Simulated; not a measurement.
# AlPt (Pm-3m): phonons and vibrational spectra

Wanted: phonon frequencies of AlPt (Pm-3m) and what follows from them.

Main program and level: unnamed code; DFT PBEsol, scalar-relativistic, plane waves, PAW; PAW set soft_1.

### Step 1. Starting point

Symmetry: Pm-3m, No. 221, cubic system. Conventional cell: a = 3.092 Å, b = 3.092 Å, c = 3.092 Å, α = 90.00°, β = 90.00°, γ = 90.00°. Nearest to Al lie 8 Pt at 2.68 Å. Nearest to Pt lie 8 Al at 2.68 Å. Farther neighbours are not listed.

### Step 2. Relaxation

Harmonic phonons are second derivatives at a point where the forces vanish, and they are wanted at zero stress, so atoms and cell are relaxed first.

Contents of input.yaml:

```yaml
crystal:
  lattice:
    - [3.091546, 0.0, 0.0]
    - [0.0, 3.091546, 0.0]
    - [0.0, 0.0, 3.091546]
  atoms:
    - { symbol: Al, position: [0.0, 0.0, 0.0] }
    - { symbol: Pt, position: [0.5, 0.5, 0.5] }
kpoints:
  mp_grid: { grid: [14, 14, 14] }
hamiltonian:
  xc: pbesol
  pseudopotentials: { kind: paw, paw: { folder: soft_1 }, xc_functional: pbe }
scf:
  occupations: { method: gaussian, width: 0.1 }
output:
  forces: true
  stress: true
  eigenvalues: true
  write_density: true
  write_potential: true
  elf: true
  volumetric_format: npy
relax:
  adjacent_minimum: "off"
  f_tol: 0.005
  max_steps: 80
  cell: { stress_tol: 0.05 }
```

Run with:

```
> dft run input.yaml --threads 4 --pin off --max-ram 10240MiB --backend cpu --events-out ev --progress --plain --runs-dir out
```

Numbers of over 12 decimals in the logs are rounded to 6 here.

Output:

```text
Engine: dft, x86_64-unknown-linux-gnu
Pseudopotentials: kind: paw
Pseudopotential: Al, paw, valence charge 3, recommended cutoff 420 eV (normal), soft_1/Al.paw
Pseudopotential: Pt, paw, valence charge 18, recommended cutoff 420 eV (normal), soft_1/Pt.paw
Functional definition: PBEsol
  exchange = pbesol_x
  correlation = pbesol_c
Crystal: 2 atoms, lattice volume = 29.548 Å³
Basis set: ecut = 420 eV, 587 PW (Γ), exchange–correlation on 48×48×48 points (8 copies of the dense FFT grid, shifted against one another)
Bands: 15, of which v1, the nominal top of the filled ones, is band 11 counted from 1 (10 counted from 0)
Symmetry: 48 space group operations
Space group: Pm-3m (ITA 221), of the structure as read, at distance tolerance 3.1e-5 Å
k-points: 120 of 2744
Non-local potential: Al, projectors of the file, l = 0: 2, l = 1: 2, l = 2: 1
Non-local potential: Pt, projectors of the file, l = 0: 3, l = 1: 2, l = 2: 2, l = 3: 1
PAW form: soft (Blöchl's): semilocal exchange-correlation on the pseudo side does not see the compensation charge
PAW frozen core: Al, regenerated for the run's functional, and the local potential with it (the file was generated under x = pbe(κ = 0.804, μ = 0.219515), c = pbe(β = 0.066725))
PAW frozen core: Pt, regenerated for the run's functional, and the local potential with it (the file was generated under x = pbe(κ = 0.804, μ = 0.219515), c = pbe(β = 0.066725))
PAW one-centre angular grid: Al, 110 points (default); XC on 64 Gauss nodes
PAW one-centre angular grid: Pt, 590 points (default); XC on 64 Gauss nodes
Initial density: superposition of atomic densities (chi_scale 0.1, normalization cell, long waves kept (reshape's long-wave potential 0.00 eV rms))
Initial wavefunctions: pseudopotential atomic-orbital guess
Functional: x = pbesol(κ = 0.804, μ = 0.123457), c = pbesol(β = 0.046)
SCF iter   1: F=—  HF=-12912.561801 eV  |F-HF|=—  |Δ(HF+E_count)|=         —  Δρ=9.21e-2  dr2=3.05e0  ethr=3.10e-3  ⟨swp⟩=4.4  Hψ=8488  notcnv=0
preconditioner: auto → none  [metal: Δε(μ)=0.019 eV  Ē_g=9.819 eV  σ=0.100 eV  W_gap=0.11  n_scr=6 (ndim 8)  ℏωp=24.6 eV  f_vac=0.000  D(μ)=1.11/eV (n_scr^D=6)  sad-step TF]
SCF iter   2: F=—  HF=-12912.073281 eV  |F-HF|=—  |Δ(HF+E_count)|=   4.89e-1  Δρ=5.54e-2  dr2=1.14e0  ethr=3.10e-3  ⟨swp⟩=2.2  Hψ=3377  notcnv=0  defer=37
SCF iter   3: F=—  HF=-12911.786497 eV  |F-HF|=—  |Δ(HF+E_count)|=   2.87e-1  Δρ=4.25e-3  dr2=6.92e-3  ethr=3.10e-3  ⟨swp⟩=2.0  Hψ=2897  notcnv=0  defer=37
SCF iter   4: F=—  HF=-12911.784990 eV  |F-HF|=—  |Δ(HF+E_count)|=   1.51e-3  Δρ=4.27e-4  dr2=3.68e-5  ethr=3.29e-5  ⟨swp⟩=1.1  Hψ=2780  notcnv=0  defer=38
SCF iter   5: F=—  HF=-12911.784981 eV  |F-HF|=—  |Δ(HF+E_count)|=   8.98e-6  Δρ=1.15e-4  dr2=3.05e-6  ethr=1.75e-7  ⟨swp⟩=2.2  Hψ=2775  notcnv=0  defer=38
SCF iter   6: F=-12911.784980 eV  HF=-12911.784981 eV  |F-HF|=7.26e-9  |Δ(HF+E_count)|=   5.95e-7  Δρ=7.01e-6  dr2=9.96e-9  ethr=4.76e-10  ⟨swp⟩=7.1  Hψ=10822  notcnv=0
SCF 1 converged in 6 iterations: F = -12911.784980 eV  dr2 = 9.96e-9
  greatest PAW one-centre occupation: 1.000 electrons in one spin orbital (limit 2), on the Pt atom at site 1 (counted from 0), in its partial waves of l = 0
relax step   1: F+E_penalty+E_count = -12911.78498049 eV  Δ(F+E_penalty+E_count) = +0.000e0 eV  max|allowed force component| = 4.207e-30 eV/Å  Δτ_max = 0.0000 Å  P = -5.772 GPa  Ω = 29.548 Å³  (6 SCF iters, dr2 threshold 1.00e-7 eV, accepted)
Crystal: 2 atoms, lattice volume = 28.020 Å³
Basis set: ecut = 420 eV, 515 PW (Γ), exchange–correlation on 48×48×48 points (8 copies of the dense FFT grid, shifted against one another)
Initial density: handed on by an earlier stage of this run
Initial wavefunctions: those handed on with the density
iter 1 solved again at ethr=6.94e-5 eV; its pass at ethr=3.10e-3 eV (dr2=1.46e-2 eV) is discarded
SCF iter   1: F=—  HF=-12911.797280 eV  |F-HF|=—  |Δ(HF+E_count)|=         —  Δρ=6.06e-3  dr2=1.46e-2  ethr=6.94e-5  ⟨swp⟩=1.0  Hψ=10864  notcnv=0
preconditioner: auto → none  [metal: Δε(μ)=0.071 eV  Ē_g=10.679 eV  σ=0.100 eV  W_gap=0.38  n_scr=6 (ndim 8)  ℏωp=25.3 eV  f_vac=0.000  D(μ)=0.90/eV (n_scr^D=6)]
SCF iter   2: F=—  HF=-12911.793565 eV  |F-HF|=—  |Δ(HF+E_count)|=   3.72e-3  Δρ=2.18e-3  dr2=1.36e-3  ethr=6.94e-5  ⟨swp⟩=2.0  Hψ=2344  notcnv=0
SCF iter   3: F=—  HF=-12911.793091 eV  |F-HF|=—  |Δ(HF+E_count)|=   4.74e-4  Δρ=3.69e-4  dr2=3.68e-5  ethr=6.49e-6  ⟨swp⟩=2.1  Hψ=2417  notcnv=0
SCF iter   4: F=—  HF=-12911.793086 eV  |F-HF|=—  |Δ(HF+E_count)|=   5.08e-6  Δρ=3.90e-5  dr2=1.34e-7  ethr=1.75e-7  ⟨swp⟩=2.3  Hψ=2481  notcnv=0
iter 5 did not close the SCF: its close was put off for the readings that it lacked (scf_convergence_deferred on its scf_iter line)
SCF iter   5: F=-12911.793086 eV  HF=-12911.793086 eV  |F-HF|=1.82e-12  |Δ(HF+E_count)|=   9.95e-8  Δρ=1.38e-6  dr2=1.08e-10  ethr=6.40e-10  ⟨swp⟩=2.2  Hψ=2627  notcnv=0
SCF iter   6: F=-12911.793086 eV  HF=-12911.793086 eV  |F-HF|=1.82e-12  |Δ(HF+E_count)|=  1.27e-11  Δρ=1.15e-7  dr2=1.44e-12  ethr=1.00e-12  ⟨swp⟩=3.6  Hψ=7901  notcnv=0
SCF 2 converged in 6 iterations: F = -12911.793086 eV  dr2 = 1.44e-12
relax step   2: F+E_penalty+E_count = -12911.79308614 eV  Δ(F+E_penalty+E_count) = -8.106e-3 eV  max|allowed force component| = 1.913e-29 eV/Å  Δτ_max = 0.0000 Å  P = +4.694 GPa  Ω = 28.020 Å³  energy of the carried Pulay correction = +4.403e-4 eV  (6 SCF iters, dr2 threshold 2.00e-7 eV, accepted)
Crystal: 2 atoms, lattice volume = 28.686 Å³
iter 1 solved again at ethr=1.27e-5 eV; its pass at ethr=3.10e-3 eV (dr2=2.67e-3 eV) is discarded
SCF iter   1: F=—  HF=-12911.802726 eV  |F-HF|=—  |Δ(HF+E_count)|=         —  Δρ=2.69e-3  dr2=3.00e-3  ethr=1.27e-5  ⟨swp⟩=1.3  Hψ=11076  notcnv=0
preconditioner: auto → none  [metal: Δε(μ)=0.057 eV  Ē_g=10.531 eV  σ=0.100 eV  W_gap=0.31  n_scr=6 (ndim 8)  ℏωp=25.0 eV  f_vac=0.000  D(μ)=0.84/eV (n_scr^D=6)]
SCF iter   2: F=—  HF=-12911.801971 eV  |F-HF|=—  |Δ(HF+E_count)|=   7.54e-4  Δρ=9.81e-4  dr2=2.87e-4  ethr=1.27e-5  ⟨swp⟩=2.0  Hψ=2392  notcnv=0
SCF iter   3: F=—  HF=-12911.801872 eV  |F-HF|=—  |Δ(HF+E_count)|=   9.90e-5  Δρ=1.59e-4  dr2=7.47e-6  ethr=1.37e-6  ⟨swp⟩=2.1  Hψ=2431  notcnv=0
SCF iter   4: F=—  HF=-12911.801876 eV  |F-HF|=—  |Δ(HF+E_count)|=   3.58e-6  Δρ=1.86e-5  dr2=3.39e-8  ethr=3.56e-8  ⟨swp⟩=2.4  Hψ=2514  notcnv=0
iter 5 did not close the SCF: its close was put off for the readings that it lacked (scf_convergence_deferred on its scf_iter line)
SCF iter   5: F=-12911.801876 eV  HF=-12911.801876 eV  |F-HF|=1.09e-10  |Δ(HF+E_count)|=   1.68e-8  Δρ=9.83e-7  dr2=1.20e-10  ethr=1.62e-10  ⟨swp⟩=2.2  Hψ=2751  notcnv=0
SCF iter   6: F=-12911.801876 eV  HF=-12911.801876 eV  |F-HF|=0.00e0  |Δ(HF+E_count)|=  4.18e-11  Δρ=5.51e-8  dr2=4.56e-13  ethr=1.00e-12  ⟨swp⟩=3.2  Hψ=7825  notcnv=0
SCF 3 converged in 6 iterations: F = -12911.801876 eV  dr2 = 4.56e-13
relax step   3: F+E_penalty+E_count = -12911.80187582 eV  Δ(F+E_penalty+E_count) = -8.790e-3 eV  max|allowed force component| = 2.087e-30 eV/Å  Δτ_max = 0.0000 Å  P = -0.256 GPa  Ω = 28.686 Å³  energy of the carried Pulay correction = +2.457e-4 eV  (6 SCF iters, dr2 threshold 2.00e-7 eV, accepted)
[...]
relax step   4: F+E_penalty+E_count = -12911.80191571 eV  Δ(F+E_penalty+E_count) = -3.989e-5 eV  max|allowed force component| = 3.229e-30 eV/Å  Δτ_max = 0.0000 Å  P = -0.002 GPa  Ω = 28.649 Å³  energy of the carried Pulay correction = +2.563e-4 eV  (6 SCF iters, dr2 threshold 1.64e-7 eV, accepted)
Initial wavefunctions: pseudopotential atomic-orbital guess (no wavefunctions were taken with the density)
iter 1 solved again at ethr=3.17e-9 eV; its pass at ethr=3.10e-3 eV (dr2=6.65e-7 eV) is discarded
SCF iter   1: F=—  HF=-12911.801647 eV  |F-HF|=—  |Δ(HF+E_count)|=         —  Δρ=6.36e-5  dr2=1.99e-7  ethr=3.17e-9  ⟨swp⟩=3.7  Hψ=14586  notcnv=0
preconditioner: auto → none  [metal: Δε(μ)=0.061 eV  Ē_g=10.521 eV  σ=0.100 eV  W_gap=0.33  n_scr=6 (ndim 8)  ℏωp=25.0 eV  f_vac=0.000  D(μ)=0.86/eV (n_scr^D=6)]
SCF iter   2: F=—  HF=-12911.801650 eV  |F-HF|=—  |Δ(HF+E_count)|=   3.22e-6  Δρ=2.97e-5  dr2=3.71e-8  ethr=9.48e-10  ⟨swp⟩=2.0  Hψ=3055  notcnv=0
SCF iter   3: F=—  HF=-12911.801650 eV  |F-HF|=—  |Δ(HF+E_count)|=   2.19e-8  Δρ=4.06e-6  dr2=9.96e-10  ethr=1.77e-10  ⟨swp⟩=3.0  Hψ=3013  notcnv=0
SCF iter   4: F=—  HF=-12911.801650 eV  |F-HF|=—  |Δ(HF+E_count)|=  7.89e-10  Δρ=6.88e-7  dr2=3.62e-11  ethr=4.74e-12  ⟨swp⟩=2.3  Hψ=3068  notcnv=0
iter 5 did not close the SCF: its close was put off for the readings that it lacked (scf_convergence_deferred on its scf_iter line)
SCF iter   5: F=-12911.801650 eV  HF=-12911.801650 eV  |F-HF|=3.64e-12  |Δ(HF+E_count)|=  3.46e-11  Δρ=1.34e-8  dr2=3.07e-14  ethr=1.00e-12  ⟨swp⟩=1.0  Hψ=1800  notcnv=0
SCF iter   6: F=-12911.801650 eV  HF=-12911.801650 eV  |F-HF|=7.28e-12  |Δ(HF+E_count)|=  5.46e-12  Δρ=2.94e-9  dr2=8.50e-16  ethr=1.00e-12  ⟨swp⟩=3.0  Hψ=5943  notcnv=0
SCF 5 converged in 6 iterations: F = -12911.801650 eV  dr2 = 8.50e-16
relax step   5: F+E_penalty+E_count = -12911.80165014 eV  Δ(F+E_penalty+E_count) = +2.656e-4 eV  max|allowed force component| = 5.391e-30 eV/Å  Δτ_max = 0.0000 Å  P = +0.000 GPa  Ω = 28.649 Å³  stress off target by 1.10e-4 GPa  SCF on the basis re-selected at this cell (its energy is not comparable with the rows above)  (6 SCF iters)
basis re-selected at this cell: Δ(F+E_penalty+E_count) = +2.656e-4 eV, ΔP = +0.002 GPa vs the last step (what re-selecting the basis moved, of the pressure what is left beyond the Pulay correction that the steps carried, after the strain that the cell walked since its last selection, with what the two solves' SCF thresholds leave and, on support functions, any second-order correction that the steps lacked; it is no m [...]
SCF converged after 6 iterations
Free energy (F): -12911.801650 eV
Harris-Foulkes:  -12911.801650 eV  (|F-HF|=7.28e-12)
Internal energy: -12911.797326 eV  (E = F + TS)
E sigma→0 (E₀):  -12911.799488 eV
Entropy (-TS):   -0.004324 eV (-2.162 meV/atom)
Fermi energy:    17.448765 eV
--- Per-component energies (eV) ---
  E_band       = -211.452645
  E_kinetic    = 624.299706
  E_local      = -2079.875552  (includes V_loc(G=0)·N_el)
  E_nonlocal   = 216.411516
  E_hartree    = 827.747623
  E_xc         = -270.673701
  E_vxc        = -303.259551  (∫ρ·V_xc dr)
  E_paw        = -9803.083600  (= ΣΔE_a)
  E_vpaw       = -324.525100  (= ΣTr[D̂ρ^β])
  E_aug_tail   = 0.001088  (compensation charges beyond the density's cutoff)
  E_ewald      = -2426.930577
  E_core_change = 0.306170  (= ΣΔE_core)
  E_smearing   = -0.004324  (= −TS)
  E_closure    = -0.000000  (closes the sum)
  Σ components = -12911.801650   (vs F -12911.801650, Δ=0.00e0)
--- Forces (eV/Å), atoms counted from 1 ---
  atom   1  Al     0.00000000     0.00000000    -0.00000000
  atom   2  Pt    -0.00000000     0.00000000     0.00000000
  max |Σ_I F_I| component: 1.03e-29 eV/Å
--- Stress (GPa, compression-positive) ---
        0.000110       0.000000      -0.000000
        0.000000       0.000110      -0.000000
       -0.000000      -0.000000       0.000110
  P = ⅓ Tr σ = 0.0001 GPa (0.001 kbar)
--- Band table (eV; the first three rows and the last of 120) ---
  k-point 0: bands = [... 7 lower, 14.7425, 14.7425, 14.7425, 21.3572, 21.3572, 21.3572, 26.5587, 26.5587]
  k-point 1: bands = [... 7 lower, 14.6452, 14.6452, 14.7525, 20.7847, 21.5334, 21.5334, 26.3677, 26.8291]
  k-point 2: bands = [... 7 lower, 14.3919, 14.3919, 14.7805, 19.5957, 22.0231, 22.0231, 25.8661, 27.0652]
  k-point 119: bands = [... 7 lower, 16.1078, 16.1078, 18.1858, 19.1793, 19.1793, 19.1793, 22.4321, 23.6544]
--- Relaxed structure (4 steps of the walk, 4 accepted, 1 SCFs on fresh bases) ---
  F+E_penalty+E_count = -12911.80165014 eV   max|allowed force component| = 5.391e-30 eV/Å   (the final SCF, on the basis selected at the relaxed cell)
  cell:  # Å, volume = 28.6491 Å³
    - [3.059876, 0, 0]
    - [0, 3.059876, 0.0]
    - [0, 0, 3.059876]
  atoms:
    - { symbol: Al, position: [0, 0, 0] }
    - { symbol: Pt, position: [0.5, 0.5, 0.5] }
```

Run time: 3.2 s. Hardware: 4 threads of Intel Xeon Platinum 8488C (Sapphire Rapids), shared host; peak memory 0.43 GiB.

Relaxation path:

| step | energy less that of the first step (eV) | largest force component (eV/Å) | pressure (GPa) | volume (Å³) |
| --- | --- | --- | --- | --- |
| 1 | 0.0000 | 0.0000 | -5.77 | 29.55 |
| 2 | -0.0081 | 0.0000 | 4.69 | 28.02 |
| 3 | -0.0169 | 0.0000 | -0.26 | 28.69 |
| 4 | -0.0169 | 0.0000 | 0.00 | 28.65 |
| 5* | -0.0167 | 0.0000 | 0.00 | 28.65 |

Relaxation steps marked * repeat the geometry before them on a plane-wave basis chosen anew for their cell, so energy and pressure can jump there.

The run keeps the 48 symmetry operations that it works with, so distortions that break them were not tested.

| conventional cell, symmetrised | before | after | change |
| --- | --- | --- | --- |
| a (Å) | 3.092 | 3.060 | -1.0 % |
| b (Å) | 3.092 | 3.060 | -1.0 % |
| c (Å) | 3.092 | 3.060 | -1.0 % |
| volume (Å³/atom) | 14.77 | 14.32 | -3.0 % |

Final coordinates:

```xyz
2
Lattice="3.0599 0.0000 0.0000 0.0000 3.0599 0.0000 0.0000 0.0000 3.0599" Properties=species:S:1:pos:R:3 pbc="T T T"
Al    0.0000    0.0000    0.0000
Pt    1.5299    1.5299    1.5299
```

This step gave:

```
pressure          : 1.10e-4 GPa
volume per atom   : 14.32 Å³
gap on the k-mesh : 0 eV
```

Valence density in the ac plane at fractional y = 0.000, with atoms of Al within 0.2 Å of it. It is the smooth field of the valence electrons, not physical close to the nuclei.

Ten even steps from '0' (0.05 e/Å³) to '9' (0.28 e/Å³):
```
0013566555665310
0124676656676421
2346777666777643
5567777777777765
6677788888887776
6667788898887766
5566788999887665
5556789999987655
5566788999887665
6667788898887766
6677788888887776
5567777777777765
2346777666777643
0124676656676421
0013566555665310
0002566555665200
```
Columns run along a (3.1 Å), rows up along c (3.1 Å). Atoms in or near the plane, at fractional coordinates: Al at (0.00, 0.00).

Electrostatic potential energy in the ac plane at fractional y = 0.000, with atoms of Al within 0.2 Å of it. With pseudopotentials it is smooth inside the atoms' cores, unlike the true potential.

Ten even steps from '0' (-1 eV) to '9' (28 eV):
```
9940025666520049
5410035666530014
1000245666542000
0002456666654200
2234566666665432
5555666666666555
5666666666666666
6666666666666666
5666666666666666
5555666666666555
2234566666665432
0002456666654200
1000245666542000
5410035666530014
9940025666520049
9951025565520159
```
Columns run along a (3.1 Å; values clipped at the 3rd and 97th percentile), rows up along c (3.1 Å). Atoms in or near the plane, at fractional coordinates: Al at (0.00, 0.00).

ELF in the ac plane at fractional y = 0.000, with atoms of Al within 0.2 Å of it. It is the smooth field of the valence electrons, not physical close to the nuclei.

Ten even steps from '_' (0.00) to '@' (0.67):
```
::____..--++++++==++++++--..____
______::++**++++==++++**++::____
__..::++****++++==++++****++::..
::--++******++======++******++--
==++******++++======++++******++
++++++++++++==========++++++++++
==++++++======------======++++++
==============------============
==++++++======------======++++++
++++++++++++==========++++++++++
==++******++++======++++******++
::--++******++======++******++--
__..::++****++++==++++****++::..
______::++**++++==++++**++::____
::____..--++++++==++++++--..____
@@::____::==++======++==::____::
```
Columns run along a (3.1 Å), rows up along c (3.1 Å). Atoms in or near the plane, at fractional coordinates: Al at (0.00, 0.00).

In this step the volume went from 14.77 to 14.32 Å³/atom.

### Step 3. Relaxing to small forces for the phonons

Phonons need a cell at rest on their own settings, so the relaxation is repeated with tight tolerances on forces and stress on the k mesh and occupations of the first response run.

Contents of input.yaml:

```yaml
crystal:
  lattice:
    - [3.0598761606, 0.0, 0.0]
    - [0.0, 3.0598761606, 0.0]
    - [0.0, 0.0, 3.0598761606]
  atoms:
    - { symbol: Al, position: [0.0, 0.0, 0.0] }
    - { symbol: Pt, position: [0.5, 0.5, 0.5] }
kpoints:
  mp_grid: { grid: [16, 16, 16] }
hamiltonian:
  xc: pbesol
  pseudopotentials: { kind: paw, paw: { folder: soft_1 }, xc_functional: pbe }
scf:
  occupations: { method: methfessel_paxton, width: 0.2 }
output:
  forces: true
  stress: true
  eigenvalues: true
relax:
  adjacent_minimum: "off"
  f_tol: 0.001
  max_steps: 60
  cell: { stress_tol: 0.01 }
```

Output:

```text
[...]
Crystal: 2 atoms, lattice volume = 28.649 Å³
Basis set: ecut = 420 eV, 587 PW (Γ), exchange–correlation on 48×48×48 points (8 copies of the dense FFT grid, shifted against one another)
Bands: 15, of which v1, the nominal top of the filled ones, is band 11 counted from 1 (10 counted from 0)
Symmetry: 48 space group operations
[...]
k-points: 165 of 4096
[...]
k-point 164: bands = [... 7 lower, 16.1057, 16.1057, 18.1769, 19.1731, 19.1731, 19.1731, 22.4242, 23.6468]
--- Relaxed structure (3 steps of the walk, 3 accepted, 1 SCFs on fresh bases) ---
[...]
cell:  # Å, volume = 28.6583 Å³
    - [3.060201, 0, 0]
    - [0, 3.060201, 0]
    - [0, 0, 3.060201]
  atoms:
    - { symbol: Al, position: [0, 0, 0] }
    - { symbol: Pt, position: [0.5, 0.5, 0.5] }
[key lines of the parts left out:]
SCF converged after 4 iterations
Free energy (F): -12911.803575 eV
Fermi energy:    17.445589 eV
P = ⅓ Tr σ = -0.0004 GPa (-0.004 kbar)
```

Elapsed: 3 s, on 4 threads; peak memory 0.45 GiB.

Little changed from the start: no atom moved by 0.005 Å and no cell edge by 0.1 %.

This step gave:

| Quantity | Value |
| --- | --- |
| pressure | -3.51e-4 GPa |
| volume per atom | 14.33 Å³ |

The forces vanish by symmetry and the pressure is 0.000 GPa, within the tolerances set. The cell now holds 14.33 Å³/atom.

(Continued in part 2 of 2.)

[Logs are printed without paths, hosts, clocks, repeated set-up lines and the standing remarks that a program may print on its own settings, such as how far it seeks lower states.]

[Hosts, paths, dates, database ids (printed as entryN), source tags and the programs' standing remarks are cut or masked in the printed files.]
